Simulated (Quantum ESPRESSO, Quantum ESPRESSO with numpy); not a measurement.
# SiC (Moissanite 3C): band edges against volume, part 3 of 3

How do the gap and the masses of SiC (Moissanite 3C) follow its volume? The cell was relaxed beforehand at this level; its volume lies 0.1 % under that of the starting entry.

Quantum ESPRESSO 7.5; DFT PBEsol, scalar-relativistic, plane waves, GBRV ultrasoft pseudopotentials.

So far, gap (eV): step 4 (band edges, V/V0 = 1) 1.24; step 10 (cell volume -4.0 %) 1.21; step 12 (cell volume +4.0 %) 1.28; step 14 (cell volume -6.0 %) 1.18; step 16 (cell volume +6.0 %) 1.29.

## (17) Cell, V/V0 = 0.91

The cell differs from the one that the last finished run ended in (a 3.141 → 2.985 Å, b 3.141 → 2.985 Å, c 3.141 → 2.985 Å).

Input file scf.in:

```
&CONTROL
  calculation = 'scf'
  prefix      = 'x'
  outdir      = './tmp'
  pseudo_dir  = './pseudo'
  tprnfor     = .true.
  tstress     = .true.
/
&SYSTEM
  ibrav       = 0
  nat         = 2
  ntyp        = 2
  ecutwfc     = 45.0
  ecutrho     = 270.0
  occupations = 'smearing'
  smearing    = 'gaussian'
  degauss     = 0.001
/
&ELECTRONS
  conv_thr         = 1.0d-10
  mixing_beta      = 0.7
  electron_maxstep = 100
/
ATOMIC_SPECIES
 Si     28.0850  Si.upf
 C      12.0110  C.upf
CELL_PARAMETERS angstrom
     0.000000000    2.110804095    2.110804095
     2.110804095    0.000000000    2.110804095
     2.110804095    2.110804095    0.000000000
ATOMIC_POSITIONS crystal
 Si     0.000000000   0.000000000   0.000000000
 C      0.750000000   0.750000000   0.750000000
K_POINTS automatic
 8 8 8 0 0 0
```

Run with:

```sh
> OMP_NUM_THREADS=1 mpirun -n 3 pw.x -nk 3 -in scf.in > scf.out
```

Output:

```text
[banner, memory and clock lines left out]
Program PWSCF v.7.5

     Message from routine setup:
     using ibrav=0 with symmetry is DISCOURAGED, use correct ibrav instead

     G-vector sticks info

     bravais-lattice index     =            0
     lattice parameter (alat)  =       5.6411  a.u.
     unit-cell volume          =     126.9318 (a.u.)^3
     number of atoms/cell      =            2
     number of atomic types    =            2
[...]
Total force =     0.000000     Total SCF correction =     0.000000

     Computing stress (Cartesian axis) and pressure

          total   stress  (Ry/bohr**3)                   (kbar)     P=      250.78
   0.00170474   0.00000000  -0.00000000          250.78        0.00       -0.00
   0.00000000   0.00170474   0.00000000            0.00      250.78        0.00
  -0.00000000  -0.00000000   0.00170474           -0.00       -0.00      250.78

     XML data file, charge density, pseudopotentials, collected wavefunctions
[key lines of the parts left out:]
!    total energy              =     -21.06379414 Ry
the Fermi energy is    11.0618 ev
convergence has been achieved in   9 iterations
```

The job ended after 3.2 s (3 MPI ranks of Intel Xeon at 2.80GHz (Skylake/Cascade Lake), shared host; peak memory 0.17 GiB; 8.9 s of CPU time).

The pressure is 25.08 GPa.

The run ends at a pressure of 25.08 GPa.

## (18) Band edges, V/V0 = 0.91

Input file bands.in:

```
&CONTROL
  verbosity = 'high'
  calculation = 'bands'
  prefix      = 'x'
  outdir      = './tmp'
  pseudo_dir  = './pseudo'
/
&SYSTEM
  nbnd = 12
  ibrav       = 0
  nat         = 2
  ntyp        = 2
  ecutwfc     = 45.0
  ecutrho     = 270.0
  occupations = 'smearing'
  smearing    = 'gaussian'
  degauss     = 0.001
/
&ELECTRONS
  diago_full_acc = .true.
  diago_thr_init = 1.0d-9
  conv_thr         = 1.0d-10
  mixing_beta      = 0.7
  electron_maxstep = 100
/
ATOMIC_SPECIES
 Si     28.0850  Si.upf
 C      12.0110  C.upf
CELL_PARAMETERS angstrom
     0.000000000    2.110804095    2.110804095
     2.110804095    0.000000000    2.110804095
     2.110804095    2.110804095    0.000000000
ATOMIC_POSITIONS crystal
 Si     0.000000000   0.000000000   0.000000000
 C      0.750000000   0.750000000   0.750000000
K_POINTS crystal
 106
   0.000000000  0.500000000  0.500000000 1
   0.000000000  0.513437796  0.513437796 1
   0.013437796  0.500000000  0.513437796 1
   0.013437796  0.513437796  0.500000000 1
   0.009501957  0.509501957  0.519003914 1
  -0.009501957  0.509501957  0.500000000 1
   0.009501957  0.519003914  0.509501957 1
  -0.009501957  0.500000000  0.509501957 1
      [... 98 more points cut here ...]
```

Run with:

```sh
> OMP_NUM_THREADS=1 mpirun -n 3 pw.x -nk 3 -in bands.in > bands.out
```

Output:

```text
[banner, memory and clock lines left out]
Program PWSCF v.7.5

     Atomic positions and unit cell read from directory:
     ./tmp/x.save/

     Message from routine setup:
     using ibrav=0 with symmetry is DISCOURAGED, use correct ibrav instead

     G-vector sticks info

     bravais-lattice index     =            0
     lattice parameter (alat)  =       5.6411  a.u.
     unit-cell volume          =     126.9318 (a.u.)^3
     number of atoms/cell      =            2
     number of atomic types    =            2
     number of electrons       =         8.00
[...]
26.6289  31.5873  34.2272  34.2272

          k = 0.7071 0.0190 0.0000 (   636 PWs)   bands (ev):

    -0.0138   2.4864   7.2242   7.2273  11.8223  15.2083  25.6714  25.7065
    26.6256  31.5542  34.1837  34.2845

          k = 0.7071 0.0000 0.0190 (   636 PWs)   bands (ev):

    -0.0138   2.4864   7.2242   7.2273  11.8223  15.2083  25.6714  25.7065
    26.6256  31.5542  34.1837  34.2845

     [... levels at further points cut ...]
          k = 0.0082-0.0082-0.0082 (   645 PWs)   bands (ev):

    -5.5489  10.6257  10.6394  10.6394  17.9525  18.5664  18.5678  18.5678
    25.6377  25.6377  28.3501  28.5729

     XML data file, pseudopotentials, collected wavefunctions
```

Wall time 6 s (3 MPI ranks); peak memory 0.17 GiB; 17 s of CPU time.

Principal masses from central differences at 0.008 and 0.03 1/Å; none where several bands meet, where no mass tensor could be fitted or where the gap at the point is too small for a parabola; 0.04 and 0.08 1/Å away from Γ, extrapolated to zero step, since the plane-wave count jumps with k. Band extrema:

```
      band  point  k1   k2   k3  valleys in the zone  degeneracy  E - E_VBM (eV)  direct gap there (eV)  m1 (m_e)  m2 (m_e)  m3 (m_e)  DOS mass of one valley (m_e)  conductivity mass (m_e)  non-parabolicity (1/eV)
conduction      X   0  0.5  0.5                    3           1           1.153                  4.552     0.216     0.216     0.647                         0.311                    0.277                        -
   valence      Γ   0    0    0                    1           3               0                  7.305         -         -         -                             -                        -                        -
```

The gap is 1.153 eV, -90 meV against the first member of the series.

## (19) Cell, V/V0 = 0.88

The cell differs from the one that the last finished run ended in (a 2.985 → 2.952 Å, b 2.985 → 2.952 Å, c 2.985 → 2.952 Å).

scf.in, as its differences from that of step 17:

```diff
@@ -27,5 +27,5 @@
 CELL_PARAMETERS angstrom
-     0.000000000    2.110804095    2.110804095
-     2.110804095    0.000000000    2.110804095
-     2.110804095    2.110804095    0.000000000
+     0.000000000    2.087348775    2.087348775
+     2.087348775    0.000000000    2.087348775
+     2.087348775    2.087348775    0.000000000
 ATOMIC_POSITIONS crystal
```

Run with:

```sh
> OMP_NUM_THREADS=1 mpirun -n 3 pw.x -nk 3 -in scf.in > scf.out
```

Output:

```text
[banner, memory and clock lines left out]
Program PWSCF v.7.5

     Message from routine setup:
     using ibrav=0 with symmetry is DISCOURAGED, use correct ibrav instead

     G-vector sticks info

     bravais-lattice index     =            0
     lattice parameter (alat)  =       5.5784  a.u.
     unit-cell volume          =     122.7472 (a.u.)^3
     number of atoms/cell      =            2
     number of atomic types    =            2
[...]
Total force =     0.000000     Total SCF correction =     0.000000

     Computing stress (Cartesian axis) and pressure

          total   stress  (Ry/bohr**3)                   (kbar)     P=      362.22
   0.00246233   0.00000000  -0.00000000          362.22        0.00       -0.00
   0.00000000   0.00246233   0.00000000            0.00      362.22        0.00
  -0.00000000   0.00000000   0.00246233           -0.00        0.00      362.22

     XML data file, charge density, pseudopotentials, collected wavefunctions
[key lines of the parts left out:]
!    total energy              =     -21.05508238 Ry
the Fermi energy is    11.6019 ev
convergence has been achieved in   9 iterations
```

Run time: 3.9 s. Hardware: 3 MPI ranks; peak memory 0.17 GiB; 11 s of CPU time.

The pressure is 36.22 GPa.

The run ends at a pressure of 36.22 GPa.

## (20) Band edges, V/V0 = 0.88

Input file bands.in:

```
&CONTROL
  verbosity = 'high'
  calculation = 'bands'
  prefix      = 'x'
  outdir      = './tmp'
  pseudo_dir  = './pseudo'
/
&SYSTEM
  nbnd = 12
  ibrav       = 0
  nat         = 2
  ntyp        = 2
  ecutwfc     = 45.0
  ecutrho     = 270.0
  occupations = 'smearing'
  smearing    = 'gaussian'
  degauss     = 0.001
/
&ELECTRONS
  diago_full_acc = .true.
  diago_thr_init = 1.0d-9
  conv_thr         = 1.0d-10
  mixing_beta      = 0.7
  electron_maxstep = 100
/
ATOMIC_SPECIES
 Si     28.0850  Si.upf
 C      12.0110  C.upf
CELL_PARAMETERS angstrom
     0.000000000    2.087348775    2.087348775
     2.087348775    0.000000000    2.087348775
     2.087348775    2.087348775    0.000000000
ATOMIC_POSITIONS crystal
 Si     0.000000000   0.000000000   0.000000000
 C      0.750000000   0.750000000   0.750000000
K_POINTS crystal
 106
   0.000000000  0.500000000  0.500000000 1
   0.000000000  0.513288475  0.513288475 1
   0.013288475  0.500000000  0.513288475 1
   0.013288475  0.513288475  0.500000000 1
   0.009396371  0.509396371  0.518792742 1
  -0.009396371  0.509396371  0.500000000 1
   0.009396371  0.518792742  0.509396371 1
  -0.009396371  0.500000000  0.509396371 1
      [... 98 more points cut here ...]
```

Run with:

```sh
> OMP_NUM_THREADS=1 mpirun -n 3 pw.x -nk 3 -in bands.in > bands.out
```

Output:

```text
[banner, memory and clock lines left out]
Program PWSCF v.7.5

     Atomic positions and unit cell read from directory:
     ./tmp/x.save/

     Message from routine setup:
     using ibrav=0 with symmetry is DISCOURAGED, use correct ibrav instead

     G-vector sticks info

     bravais-lattice index     =            0
     lattice parameter (alat)  =       5.5784  a.u.
     unit-cell volume          =     122.7472 (a.u.)^3
     number of atoms/cell      =            2
     number of atomic types    =            2
     number of electrons       =         8.00
[...]
27.5820  32.4138  35.2323  35.2323

          k = 0.7071 0.0188 0.0000 (   636 PWs)   bands (ev):

     0.3333   2.8211   7.6146   7.6180  12.2435  15.7930  26.5329  26.5686
    27.5784  32.3832  35.1947  35.2879

          k = 0.7071 0.0000 0.0188 (   636 PWs)   bands (ev):

     0.3333   2.8211   7.6146   7.6180  12.2435  15.7930  26.5329  26.5686
    27.5784  32.3832  35.1947  35.2879

     [... levels at further points cut ...]
          k = 0.0081-0.0081-0.0081 (   609 PWs)   bands (ev):

    -5.3738  11.0817  11.0951  11.0951  18.8048  19.2809  19.2811  19.2811
    26.3056  26.3056  29.2097  29.3186

     XML data file, pseudopotentials, collected wavefunctions
```

The job ended after 7.2 s (3 MPI ranks; peak memory 0.17 GiB).

Principal masses from central differences at 0.008 and 0.03 1/Å; none where several bands meet, where no mass tensor could be fitted or where the gap at the point is too small for a parabola; 0.04 and 0.08 1/Å away from Γ, extrapolated to zero step, since the plane-wave count jumps with k. Band extrema:

| band | point | k1 | k2 | k3 | valleys in the zone | degeneracy | E - E_VBM (eV) | direct gap there (eV) | m1 (m_e) | m2 (m_e) | m3 (m_e) | DOS mass of one valley (m_e) | conductivity mass (m_e) | non-parabolicity (1/eV) |
| --- | --- | --- | --- | --- | --- | --- | --- | --- | --- | --- | --- | --- | --- | --- |
| conduction | X | 0 | 0.5 | 0.5 | 3 | 1 | 1.118 | 4.582 | 0.213 | 0.213 | 0.642 | 0.308 | 0.274 | - |
| valence | Γ | 0 | 0 | 0 | 1 | 3 | 0 | 7.703 | - | - | - | - | - | - |

The gap is 1.118 eV, -125 meV against the first member of the series.

## (21) The series

This step: DFT PBEsol, scalar-relativistic, plane waves, GBRV ultrasoft pseudopotentials (Quantum ESPRESSO with numpy post-processing).

Volume imposed; symmetry fixes shape and sites; hole masses are thermal values and scatter by a few per cent. Series, by row:

```csv
V/V0,strain of the first free axis,strain of the second free axis,pressure (GPa),volume (Å³/atom),gap (eV),VBM,CBM,electron conductivity mass (m_e),hole conductivity mass (m_e)
0.88,-,-,36.22,9.095,1.118,Γ,X,0.274,0.495
0.91,-,-,25.08,9.405,1.153,Γ,X,0.277,0.503
0.94,-,-,15.47,9.715,1.185,Γ,X,0.28,0.513
0.96,-,-,9.8,9.921,1.205,Γ,X,0.282,0.519
0.98,-,-,4.66,10.13,1.225,Γ,X,0.284,0.526
1,-,-,0,10.34,1.243,Γ,X,0.286,0.533
1.02,-,-,-4.23,10.54,1.26,Γ,X,0.288,0.538
1.04,-,-,-8.06,10.75,1.277,Γ,X,0.291,0.543
1.06,-,-,-11.53,10.96,1.293,Γ,X,0.293,0.548
```

## (22) Summary of results

```json
{"V/V0 = 0.88": "gap 1.118 eV, electron conductivity mass 0.274 mₑ, pressure 36.2 GPa", "V/V0 = 0.91": "gap 1.153 eV, electron conductivity mass 0.277 mₑ, pressure 25.1 GPa", "V/V0 = 0.94": "gap 1.185 eV, electron conductivity mass 0.28 mₑ, pressure 15.5 GPa", "V/V0 = 0.96": "gap 1.205 eV, electron conductivity mass 0.282 mₑ, pressure 9.8 GPa", "V/V0 = 0.98": "gap 1.225 eV, electron conductivity mass 0.284 mₑ, pressure 4.7 GPa", "V/V0 = 1": "gap 1.243 eV, electron conductivity mass 0.286 mₑ, pressure 0.0 GPa", "V/V0 = 1.02": "gap 1.260 eV, electron conductivity mass 0.288 mₑ, pressure -4.2 GPa", "V/V0 = 1.04": "gap 1.277 eV, electron conductivity mass 0.291 mₑ, pressure -8.1 GPa", "V/V0 = 1.06": "gap 1.293 eV, electron conductivity mass 0.293 mₑ, pressure -11.5 GPa"}
```

**Reading.** A parabola through the 5 volumes nearest rest with the conduction minimum at X gives dE_g/dlnV = 0.89 eV at V/V0 = 1, and the pressures give a bulk modulus of 222 GPa there, so the gap moves by -4 meV/GPa. The structure type is kept, and no dislocations or phase changes relieve the strain. Masses in the series are curvatures where the edge is a single band and thermal averages where it is degenerate or crowded, so they are not all alike in kind. Semilocal functionals usually give gaps that are too small, and light masses that are too light along with them. Without spin–orbit coupling the valence top is threefold; the coupling would split off one band and change the heavy-hole masses.

[Launcher and loader lines and one remark on files are left out of these logs.]

[Logs are printed without paths, hosts, clocks, repeated set-up lines and the standing remarks that a program may print on its own settings, such as how far it seeks lower states.]

[Hosts, paths, dates, database ids (printed as entryN), source tags and the programs' standing remarks are cut or masked in the printed files.]
